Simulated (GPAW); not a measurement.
# Cu K ELNES/XANES of Cu2O (Cuprite, Pn-3m) from DFT, part 2 of 4

Aim: the dependence of the Cu K near-edge features of Cu2O (Cuprite, Pn-3m) on volume.

GPAW 26.7.0; X-ray absorption from dipole matrix elements to empty bands, plane-wave PAW PBE+U.

So far. Step 2 (The field without a hole): The mesh shows a gap of 0.79 eV, so the hole is first treated in a charged cell, without the excited electron.

The database entry behind the starting cell differs from later determinations by our own check (0.1 to 0.3 % short, probably kX units), so it need not match the best structure at ambient conditions.

## Step 4: Spectrum with FCH, Cu atom 1

The holes are 6.0 Å apart. In GPAW the data set carries the hole's charge, so charge=0 means a charged cell and charge=-1 a neutral one. The excited electron is left out and a uniform background balances the charge. After the field has converged, empty bands are computed with the density fixed and the dipole matrix elements are summed.

The absorber has 2 O at 1.84 Å (linear, site symmetry -3m).

Input file xas.py:

```python
import numpy as np
from ase import Atoms
from ase.parallel import parprint, paropen
from gpaw import GPAW, PW, FermiDirac, Mixer, MixerDif, setup_paths
from gpaw.test import gen
setup_paths.insert(0, '.')
gen('Cu', name='fch1s', xcname='PBE', corehole=(1, 0, 1), write_xml=True)
from gpaw.mpi import world
world.barrier()

atoms = Atoms('Cu8O4',
    cell=[[4.26, 0, 4.26],
     [0, 4.26, 4.26],
     [-4.26, 0, 4.26]],
    scaled_positions=[[0.625, 0.25, 0.875],
     [0.125, 0.25, 0.375],
     [0.125, 0.75, 0.375],
     [0.625, 0.75, 0.875],
     [0.125, 0.75, 0.875],
     [0.625, 0.75, 0.375],
     [0.125, 0.25, 0.875],
     [0.625, 0.25, 0.375],
     [0.25, 0.5, 0.75],
     [0.75, 0.5, 0.25],
     [0, 0, 0],
     [0.5, 0, 0.5]],
    magmoms=[1.0, 1.0, -1.0, -1.0, 1.0, 1.0, -1.0, -1.0, 0.0, 0.0, 0.0, 0.0],
    pbc=True)
atoms.calc = calc = GPAW(legacy_gpaw=True, mode=PW(500, force_complex_dtype=True), xc='PBE', setups={'Cu': ':d,5', 0: 'fch1s:d,5'},
    kpts={'size': (4, 4, 4), 'gamma': True}, occupations=FermiDirac(0.02),
    charge=0, mixer=MixerDif(0.05, 8, 50), maxiter=150,
    convergence={'density': 0.0001, 'eigenstates': 1e-6}, txt='scf.txt')
energy = atoms.get_potential_energy() + calc.get_reference_energy()
ef = calc.get_fermi_level()
out = dict(energy=energy, fermi=ef, forces=atoms.get_forces().tolist(), magmoms=atoms.get_magnetic_moments().tolist())
parprint(f'all-electron energy {energy:.4f} eV, Fermi level {ef:.4f} eV')
ev = np.array([[calc.get_eigenvalues(k, s) for k in range(len(calc.get_ibz_k_points()))] for s in range(calc.get_number_of_spins())])
out['homo'], out['lumo'], out['counts'] = ev[ev < ef].max(), ev[ev > ef].min(), sorted(set((ev < ef).sum((0, 2)).tolist()))
out['filled'] = (ev[:, 0] < ef).sum(1).tolist()

from ase.units import Ha
from gpaw.xas import dipole_matrix_elements
nb = int(calc.get_number_of_electrons() / 2) + 95
top, nb = nb, nb + 8 + nb // 12
nscf = calc.fixed_density(kpts={'size': (6, 6, 6), 'gamma': True}, nbands=nb,
    convergence={'bands': top, 'eigenstates': 5e-3}, maxiter=60, txt='nscf.txt')
cell = atoms.cell.array
ops = [cell.T @ U.T @ np.linalg.inv(cell.T) for U in nscf.wfs.kd.symmetry.op_scc]
filled = [56, 56]  # bands filled in the ground state, by spin
E = np.arange(-6, 34, 0.1)
fwhm = np.interp(E, [4, 25], [1.55, 3.5])
Y, X, zero, highest = 0, 0, 1e9, 1e9
for spin in range(nscf.get_number_of_spins()):
    wfs = nscf.wfs
    mine = wfs.bd.get_slice()  # this rank's bands
    A = dipole_matrix_elements(wfs.setups[0])
    eps = np.zeros((wfs.kd.nibzkpts, nb))
    d = np.zeros((3, A.shape[1], wfs.kd.nibzkpts, nb), complex)
    for kpt in wfs.kpt_u:
        if kpt.s == spin and 0 in kpt.P_ani:
            eps[kpt.k, mine] = kpt.eps_n * Ha
            d[:, :, kpt.k, mine] = (kpt.weight * wfs.nspins / 2) ** 0.5 * np.inner(A, kpt.P_ani[0])
    world.sum(eps)
    world.sum(d)
    T = np.einsum('amkn,bmkn->abkn', d, d.conj()).real
    T = sum(np.einsum('ai,ijkn,bj->abkn', R, T, R) for R in ops) / len(ops)
    empty = np.ones_like(eps, bool) & (np.arange(nb) >= filled[spin])
    zero, highest = min(zero, eps[empty].min()), min(highest, eps[:, top - 1].min())
    lines = [(eps, T, empty)] if spin == 0 else lines + [(eps, T, empty)]
for eps, T, empty in lines:
    f = np.einsum('aakn->akn', T).reshape(3, -1)
    x = eps.ravel() - zero
    w = np.interp(x, E, fwhm) / 2.35482
    g = np.exp(-0.5 * ((E[:, None] - x) / w) ** 2) / (w * (2 * np.pi) ** 0.5)
    Y = Y + (f * empty.ravel()) @ g.T
    X = X + (f * ~empty.ravel()) @ g.T
out.update(E=E.round(2).tolist(), xas=Y.tolist(), xes=X.tolist(), zero=zero, valid=highest - zero, nk=len(eps), nb=nb)
for i in range(0, len(E), 10):
    parprint(f'{E[i]:7.2f}', *(f'{v:10.3e}' for v in Y[:, i]))
import json
with paropen('out.json', 'w') as f:
    json.dump(out, f)
```

Run with:

```bash
> OMP_NUM_THREADS=1 mpirun -n 4 gpaw python xas.py
```

Numbers of over 12 decimals in the logs are rounded to 6 here.

Output:

```text
Input parameters:
  convergence: {density: 0.0001,
                eigenstates: 1e-06}
  kpts: {gamma: True,
         size: (4, 4, 4)}
  maxiter: 150
  mixer: {backend: pulay,
          beta: 0.05,
          method: difference,
          nmaxold: 8,
          weight: 50}
  mode: {ecut: 500.0,
         force_complex_dtype: True,
         name: pw}
  occupations: {fixmagmom: False,
                name: fermi-dirac,
                width: 0.02}
  setups: {0: fch1s:d,5,
           Cu: :d,5}
  xc: PBE

Initialize ...

[... PAW data sets ...]

Reference energy: -359317.777205  # eV

Spin-polarized calculation.
Initial magnetic moment: 0.000000

[... convergence settings ...]
Symmetries present (total): 2
  [... symmetry matrices ...]

64 k-points: 4 x 4 x 4 Monkhorst-Pack grid + [1/8,1/8,1/8]
24 k-points in the irreducible part of the Brillouin zone
       k-points in crystal coordinates                weights
   0:     0.00000000    0.00000000    0.00000000          1/64
   1:     0.00000000    0.25000000    0.25000000          2/64
   2:     0.00000000    0.50000000    0.50000000          1/64
   3:     0.25000000   -0.25000000   -0.25000000          2/64
   4:     0.25000000   -0.25000000    0.25000000          2/64
   5:     0.25000000   -0.25000000    0.50000000          4/64
   6:     0.25000000    0.00000000   -0.25000000          4/64
   7:     0.25000000    0.00000000    0.00000000          2/64
   8:     0.25000000    0.25000000   -0.25000000          2/64
   9:     0.25000000    0.25000000    0.00000000          4/64
          ...
  23:     0.50000000    0.50000000    0.50000000          1/64

Wave functions: Plane wave expansion
  Cutoff energy: 500.000 eV
  Number of coefficients (min, max): 3839, 3972
  Pulay-stress correction: 0.000000 eV/Ang^3 (de/decut=0.000000)
  Using FFTW library
  Wavefunction extrapolation:
    Improved wavefunction reuse through dual PAW basis

Occupation numbers: Fermi-Dirac:
  width: 0.0200  # eV

Eigensolver
   Davidson(niter=2)

Densities:
  Coarse grid: 32*32*32 grid
  Fine grid: 64*64*64 grid
  Total Charge: 1.000000

Density mixing:
  Method: difference
  Backend: pulay
  Linear mixing parameter: 0.05
  old densities: 8
  Width of damping distribution: 1.1
  Damping of long wavelength oscillations: 50

[... Hamiltonian set-up ...]
Number of atoms: 12
Number of atomic orbitals: 88
Number of bands in calculation: 72
Number of valence electrons: 112
Bands to converge: occupied

... initialized

Initializing position-dependent things.

Density initialized from atomic densities
Creating initial wave functions:
  72 bands from LCAO basis set

              Cu

         Cu        Cu
             Cu
           O         O
              Cu
        Cu        Cu

               O
             Cu

               O

Atomic positions and initial magnetic moments

Positions:
   0 Cu    -1.065000    1.065000    7.455000    ( 0.0000,  0.0000,  1.0000)
   1 Cu    -1.065000    1.065000    3.195000    ( 0.0000,  0.0000,  1.0000)
   2 Cu    -1.065000    3.195000    5.325000    ( 0.0000,  0.0000, -1.0000)
   3 Cu    -1.065000    3.195000    9.585000    ( 0.0000,  0.0000, -1.0000)
   4 Cu    -3.195000    3.195000    7.455000    ( 0.0000,  0.0000,  1.0000)
   5 Cu     1.065000    3.195000    7.455000    ( 0.0000,  0.0000,  1.0000)
   6 Cu    -3.195000    1.065000    5.325000    ( 0.0000,  0.0000, -1.0000)
   7 Cu     1.065000    1.065000    5.325000    ( 0.0000,  0.0000, -1.0000)
   8 O     -2.130000    2.130000    6.390000    ( 0.0000,  0.0000,  0.0000)
   9 O      2.130000    2.130000    6.390000    ( 0.0000,  0.0000,  0.0000)
  10 O      0.000000    0.000000    0.000000    ( 0.0000,  0.0000,  0.0000)
  11 O      0.000000    0.000000    4.260000    ( 0.0000,  0.0000,  0.0000)

Unit cell:
           periodic     x           y           z      points  spacing
[...]
Converged after 15 iterations.

Dipole moment: (-23.348842, -0.331976, 0.115249) |e|*Ang

Total magnetic moment: (0.000000, 0.000000, 0.000000)
Local magnetic moments:
   0 Cu ( 0.000000,  0.000000, -0.003489)
   1 Cu ( 0.000000,  0.000000,  0.000196)
   2 Cu ( 0.000000,  0.000000,  0.000080)
   3 Cu ( 0.000000,  0.000000,  0.000676)
   4 Cu ( 0.000000,  0.000000,  0.000083)
   5 Cu ( 0.000000,  0.000000,  0.000644)
   6 Cu ( 0.000000,  0.000000,  0.000080)
   7 Cu ( 0.000000,  0.000000,  0.000676)
   8 O  ( 0.000000,  0.000000,  0.001777)
   9 O  ( 0.000000,  0.000000,  0.000074)
  10 O  ( 0.000000,  0.000000,  0.001777)
  11 O  ( 0.000000,  0.000000,  0.000074)

Energy contributions relative to reference atoms: (reference = -359317.777205)

Kinetic:       +108.118738
Potential:     -120.772386
External:        +0.000000
XC:             -80.989166
Entropy (-ST):   -0.000000
Local:           -0.082884
SIC:             +0.000000
--------------------------
Free energy:    -93.725698
Extrapolated:   -93.725698

Spin contamination: 1.008922 electrons
Showing only first 2 kpts
                      Up                     Down
 Kpt  Band  Eigenvalues  Occupancy  Eigenvalues  Occupancy
  0    54      4.74524    1.00000      4.74638    1.00000
  0    55      4.74527    1.00000      4.74644    1.00000
  0    56      5.33568    0.00000      5.32842    0.00000
  0    57      6.56240    0.00000      6.54962    0.00000

  1    54      4.26709    1.00000      4.26682    1.00000
  1    55      4.64119    1.00000      4.64230    1.00000
  1    56      5.74958    0.00000      5.74177    0.00000
  1    57      7.20337    0.00000      7.19283    0.00000

Fermi level: 5.04681

Gap: 0.582 eV
Transition (v -> c):
  (s=1, k=0, n=55, [0.00, 0.00, 0.00]) -> (s=1, k=0, n=56, [0.00, 0.00, 0.00])
No difference between direct/indirect transitions

Forces in eV/Ang:
  0 Cu   -0.00000    0.00000   -0.00000
  1 Cu   -0.00000    0.00000    0.00000
  2 Cu    0.00000    0.00000    0.00000
  3 Cu    0.00000    0.00000    0.00000
  4 Cu    0.00000   -0.00000    0.00000
  5 Cu   -0.00000    0.00000   -0.00000
  6 Cu   -0.00000   -0.00000    0.00000
  7 Cu   -0.00000   -0.00000    0.00000
  8 O     0.09703   -0.09703    0.09676
  9 O    -0.10974    0.10974   -0.11007
 10 O    -0.09703    0.09703   -0.09676
 11 O     0.10974   -0.10974    0.11007
Scalar-relativistic atomic PBE calculation for Cu (Copper, Z=29)
Core hole in 1s state (1s occupation: 1.0)
600 radial gridpoints.
|------------------------------------------------|
|------------------------------------------------|
[... the atom generator's iteration count ...]

Energy contributions:
-------------------------
Kinetic:    +1339.230883
XC:           -59.085921
Potential:  -2603.275106
-------------------------
Total:      -1323.130144

state      eigenvalue         ekin         rmax
-----------------------------------------------
1s^1.0 :  -337.749668   427.515904        0.034
2s^2.0 :   -41.949698    83.421411        0.192
2p^6.0 :   -37.151166    82.498815        0.153
3s^2.0 :    -4.962940    18.427143        0.596
3p^6.0 :    -3.405141    16.536931        0.594
3d^10.0:    -0.734416    11.206530        0.565
4s^1.0 :    -0.505388     1.738100        2.014
4p^0.0 :    -0.286135     1.009037        2.555
-----------------------------------------------
(units: Bohr and Hartree)

Generating PAW setup
Kinetic energy of the core from tauc = 1236.428728
Cutoffs:
rc(s)=2.200
rc(p)=2.200
rc(d)=2.000
rc(vbar)=1.800
rc(comp)=2.000
rc(nct)=2.200

Kinetic energy of the core states: 1225.427485
Charge: 1.0
Core electrons: 17.0
Valence electrons: 11.0
Pseudo-core charge: 0.261589
Shape function alpha=2.500
Pseudo-electron charge 3.285352
state    eigenvalue         norm
--------------------------------
4s(1) :    -0.505388     1.106958
*s    :     0.494612
4p(0) :    -0.286135     1.011234
*p    :     0.713865
3d(10):    -0.734416     0.191681
*d    :     0.265584
--------------------------------

Diagonalizing with gridspacing h=0.050

state   all-electron     PAW
-------------------------------
4s:      -0.505388    -0.505531
4p:      -0.286135    -0.286235
3d:      -0.734416    -0.734846
*f:                   -0.019789
-------------------------------
all-electron energy -359411.5029 eV, Fermi level 5.0468 eV
  -6.00  8.327e-30  8.327e-30  8.330e-30
  -5.00  4.414e-24  4.414e-24  4.415e-24
  -4.00  2.399e-19  2.399e-19  2.400e-19
  -3.00  1.384e-15  1.384e-15  1.384e-15
  -2.00  9.283e-13  9.283e-13  9.285e-13
  -1.00  1.035e-10  1.035e-10  1.035e-10
  -0.00  4.794e-09  4.794e-09  4.796e-09
[...]
31.00  3.863e-07  3.863e-07  3.863e-07
  32.00  3.811e-07  3.811e-07  3.811e-07
  33.00  3.982e-07  3.982e-07  3.982e-07
```

Wall time 5 min (4 MPI ranks of Intel Xeon Platinum 8488C (Sapphire Rapids), shared host); peak memory 1.1 GiB; 20 min of CPU time.

The Cu K spectrum, Cu atom 1, full core hole (charged cell) (energy from the lowest empty level; intensity scaled to a mean of 1 over the first 20 eV):

| E (eV) | intensity |
| --- | --- |
| -2.0 | 0.00 |
| -1.0 | 0.00 |
| 0.0 | 0.01 |
| 1.0 | 0.23 |
| 2.0 | 0.85 |
| 3.0 | 0.93 |
| 4.0 | 0.61 |
| 5.0 | 0.47 |
| 6.0 | 0.52 |
| 7.0 | 0.63 |
| 8.0 | 0.79 |
| 9.0 | 0.88 |
| 10.0 | 0.91 |
| 11.0 | 1.03 |
| 12.0 | 1.31 |
| 13.0 | 1.62 |
| 14.0 | 1.68 |
| 15.0 | 1.63 |
| 16.0 | 1.59 |
| 17.0 | 1.44 |
| 18.0 | 1.23 |
| 19.0 | 1.07 |
| 20.0 | 0.94 |
| 21.0 | 0.83 |
| 22.0 | 0.76 |
| 23.0 | 0.75 |
| 24.0 | 0.76 |
| 25.0 | 0.79 |
| 26.0 | 0.82 |
| 27.0 | 0.86 |
| 28.0 | 0.95 |
| 29.0 | 1.07 |
| 30.0 | 1.13 |
| 31.0 | 1.12 |
| 32.0 | 1.11 |

Main maxima below 30 eV (height): 2.6 eV (1.00) and 13.8 eV (1.69). A K edge sees empty p states on the absorber.

The hole costs E(hole) − E(ground) = 8973.86 eV, and the lowest empty level of the hole cell on the spectrum's mesh lies at 5.33 eV, which puts the zero at 8979.19 eV. The tabulated edge of the element is 8979 eV. The functional and the charged cell's background leave an error of a few eV in such absolute values.

## Step 5: Reference energy of the supercell

The cell changes for the next run, so it gets a reference energy of its own.

The cell differs from the one that the last finished run ended in (a 6.025 → 5.902 Å, b 6.025 → 5.902 Å, c 6.025 → 5.902 Å).

Input file scf.py:

```python
import numpy as np
from ase import Atoms
from ase.parallel import parprint, paropen
from gpaw import GPAW, PW, FermiDirac, Mixer, MixerDif, setup_paths
from gpaw.test import gen
setup_paths.insert(0, '.')
gen('Cu', name='nch1s', xcname='PBE', corehole=(1, 0, 0), write_xml=True)
from gpaw.mpi import world
world.barrier()

atoms = Atoms('Cu8O4',
    cell=[[4.17303682, 0, 4.17303682],
     [0, 4.17303682, 4.17303682],
     [-4.17303682, 0, 4.17303682]],
    scaled_positions=[[0.625, 0.25, 0.875],
     [0.125, 0.25, 0.375],
     [0.125, 0.75, 0.375],
     [0.625, 0.75, 0.875],
     [0.125, 0.75, 0.875],
     [0.625, 0.75, 0.375],
     [0.125, 0.25, 0.875],
     [0.625, 0.25, 0.375],
     [0.25, 0.5, 0.75],
     [0.75, 0.5, 0.25],
     [0, 0, 0],
     [0.5, 0, 0.5]],
    magmoms=[1.0, 1.0, -1.0, -1.0, 1.0, 1.0, -1.0, -1.0, 0.0, 0.0, 0.0, 0.0],
    pbc=True)
atoms.calc = calc = GPAW(legacy_gpaw=True, mode=PW(500, force_complex_dtype=True), xc='PBE', setups={'Cu': ':d,5', 0: 'nch1s:d,5'},
    kpts={'size': (4, 4, 4), 'gamma': True}, occupations=FermiDirac(0.02),
    charge=0, mixer=MixerDif(0.05, 8, 50), maxiter=150,
    convergence={'density': 0.0001, 'eigenstates': 1e-6}, txt='scf.txt')
energy = atoms.get_potential_energy() + calc.get_reference_energy()
ef = calc.get_fermi_level()
out = dict(energy=energy, fermi=ef, forces=atoms.get_forces().tolist(), magmoms=atoms.get_magnetic_moments().tolist())
parprint(f'all-electron energy {energy:.4f} eV, Fermi level {ef:.4f} eV')
ev = np.array([[calc.get_eigenvalues(k, s) for k in range(len(calc.get_ibz_k_points()))] for s in range(calc.get_number_of_spins())])
out['homo'], out['lumo'], out['counts'] = ev[ev < ef].max(), ev[ev > ef].min(), sorted(set((ev < ef).sum((0, 2)).tolist()))
out['filled'] = (ev[:, 0] < ef).sum(1).tolist()
import json
with paropen('out.json', 'w') as f:
    json.dump(out, f)
```

Run with:

```bash
> OMP_NUM_THREADS=1 mpirun -n 4 gpaw python scf.py
```

Output:

```text
Input parameters:
  convergence: {density: 0.0001,
                eigenstates: 1e-06}
  kpts: {gamma: True,
         size: (4, 4, 4)}
  maxiter: 150
  mixer: {backend: pulay,
          beta: 0.05,
          method: difference,
          nmaxold: 8,
          weight: 50}
  mode: {ecut: 500.0,
         force_complex_dtype: True,
         name: pw}
  occupations: {fixmagmom: False,
                name: fermi-dirac,
[...]
*s    :     0.830641
4p(0) :    -0.025646     1.001365
*p    :     0.974354
3d(10):    -0.185175     0.276023
*d    :     0.814825
--------------------------------

Diagonalizing with gridspacing h=0.050

state   all-electron     PAW
-------------------------------
4s:      -0.169359    -0.169444
4p:      -0.025646    -0.025509
3d:      -0.185175    -0.185614
*f:                    0.070264
-------------------------------
all-electron energy -368384.7237 eV, Fermi level 5.9489 eV
[key lines of the parts left out:]
Converged after 13 iterations.
Dipole moment: (-23.191668, -0.000017, -0.000020) |e|*Ang
Free energy:    -49.699052
Fermi level: 5.94890
```

The job ended after 68 s (4 MPI ranks; peak memory 0.51 GiB).

Reference energy: -368384.724 eV with the cores included.

## Step 6: Spectrum with FCH, Cu atom 1

Shorter bonds are expected to push antibonding states and scattering resonances up, and longer ones down; the cell is scaled to test that.

Changed against the first core-hole run: volume scale from 1 to 0.94.

xas.py: that of step 4 with these lines changed.

```diff
@@ -11,5 +11,5 @@
 atoms = Atoms('Cu8O4',
-    cell=[[4.26, 0, 4.26],
-     [0, 4.26, 4.26],
-     [-4.26, 0, 4.26]],
+    cell=[[4.17303682, 0, 4.17303682],
+     [0, 4.17303682, 4.17303682],
+     [-4.17303682, 0, 4.17303682]],
     scaled_positions=[[0.625, 0.25, 0.875],
@@ -42,3 +42,3 @@
 from gpaw.xas import dipole_matrix_elements
-nb = int(calc.get_number_of_electrons() / 2) + 95
+nb = int(calc.get_number_of_electrons() / 2) + 89
 top, nb = nb, nb + 8 + nb // 12
```

Run with:

```bash
> OMP_NUM_THREADS=1 mpirun -n 4 gpaw python xas.py
```

Output:

```text
Input parameters:
  convergence: {density: 0.0001,
                eigenstates: 1e-06}
  kpts: {gamma: True,
         size: (4, 4, 4)}
  maxiter: 150
  mixer: {backend: pulay,
          beta: 0.05,
          method: difference,
          nmaxold: 8,
          weight: 50}
  mode: {ecut: 500.0,
         force_complex_dtype: True,
         name: pw}
  occupations: {fixmagmom: False,
                name: fermi-dirac,
[...]
4s:      -0.505388    -0.505531
4p:      -0.286135    -0.286235
3d:      -0.734416    -0.734846
*f:                   -0.019789
-------------------------------
all-electron energy -359411.4510 eV, Fermi level 5.8545 eV
  -6.00  1.246e-29  1.246e-29  1.246e-29
  -5.00  6.477e-24  6.477e-24  6.480e-24
  -4.00  3.459e-19  3.459e-19  3.460e-19
  -3.00  1.992e-15  1.992e-15  1.993e-15
[...]
32.00  3.786e-07  3.786e-07  3.786e-07
  33.00  3.685e-07  3.685e-07  3.685e-07
[key lines of the parts left out:]
Converged after 15 iterations.
Dipole moment: (-23.442635, -0.319268, 0.105755) |e|*Ang
Free energy:    -93.673773
Fermi level: 5.85453
```

The job ended after 4.6 min (4 MPI ranks; peak memory 1 GiB).

| E (eV) | first run | this run |
| --- | --- | --- |
| -2.0 | 0.00 | 0.00 |
| -1.0 | 0.00 | 0.00 |
| 0.0 | 0.01 | 0.03 |
| 1.0 | 0.23 | 0.33 |
| 2.0 | 0.85 | 0.95 |
| 3.0 | 0.93 | 0.89 |
| 4.0 | 0.61 | 0.58 |
| 5.0 | 0.47 | 0.46 |
| 6.0 | 0.52 | 0.51 |
| 7.0 | 0.63 | 0.62 |
| 8.0 | 0.79 | 0.76 |
| 9.0 | 0.88 | 0.84 |
| 10.0 | 0.91 | 0.86 |
| 11.0 | 1.03 | 0.94 |
| 12.0 | 1.31 | 1.16 |
| 13.0 | 1.62 | 1.50 |
| 14.0 | 1.68 | 1.68 |
| 15.0 | 1.63 | 1.66 |
| 16.0 | 1.59 | 1.63 |
| 17.0 | 1.44 | 1.52 |
| 18.0 | 1.23 | 1.33 |
| 19.0 | 1.07 | 1.15 |
| 20.0 | 0.94 | 1.03 |
| 21.0 | 0.83 | 0.92 |
| 22.0 | 0.76 | 0.82 |
| 23.0 | 0.75 | 0.76 |
| 24.0 | 0.76 | 0.75 |
| 25.0 | 0.79 | 0.78 |
| 26.0 | 0.82 | 0.82 |
| 27.0 | 0.86 | 0.84 |
| 28.0 | 0.95 | 0.89 |
| 29.0 | 1.07 | 0.98 |
| 30.0 | 1.13 | 1.09 |
| 31.0 | 1.12 | 1.13 |
| 32.0 | 1.11 | 1.10 |

The scaled spectrum changes by 6 % r.m.s. The highest intensity below 24 eV goes from 13.8 eV (1.69) to 14.2 eV (1.69).

The photon energy of the zero moves by +0.29 eV.

(Part 2 of 4 ends here.)

[Banner, clock and machine lines of the logs are left out without a mark of their own.]

[Logs are printed without paths, hosts, clocks, repeated set-up lines and the standing remarks that a program may print on its own settings, such as how far it seeks lower states.]

[Hosts, paths, dates, database ids (printed as entryN), source tags and the programs' standing remarks are cut or masked in the printed files.]

[Lists of maxima count a maximum above −3 eV only where it reaches 4 % of the highest in the window and stands out from its surroundings by 2 % of it (1.5 % where it reaches 55 %); shoulders and weaker maxima are passed over, and of the rest the first, up to two pre-edge ones and the few strongest are named.]
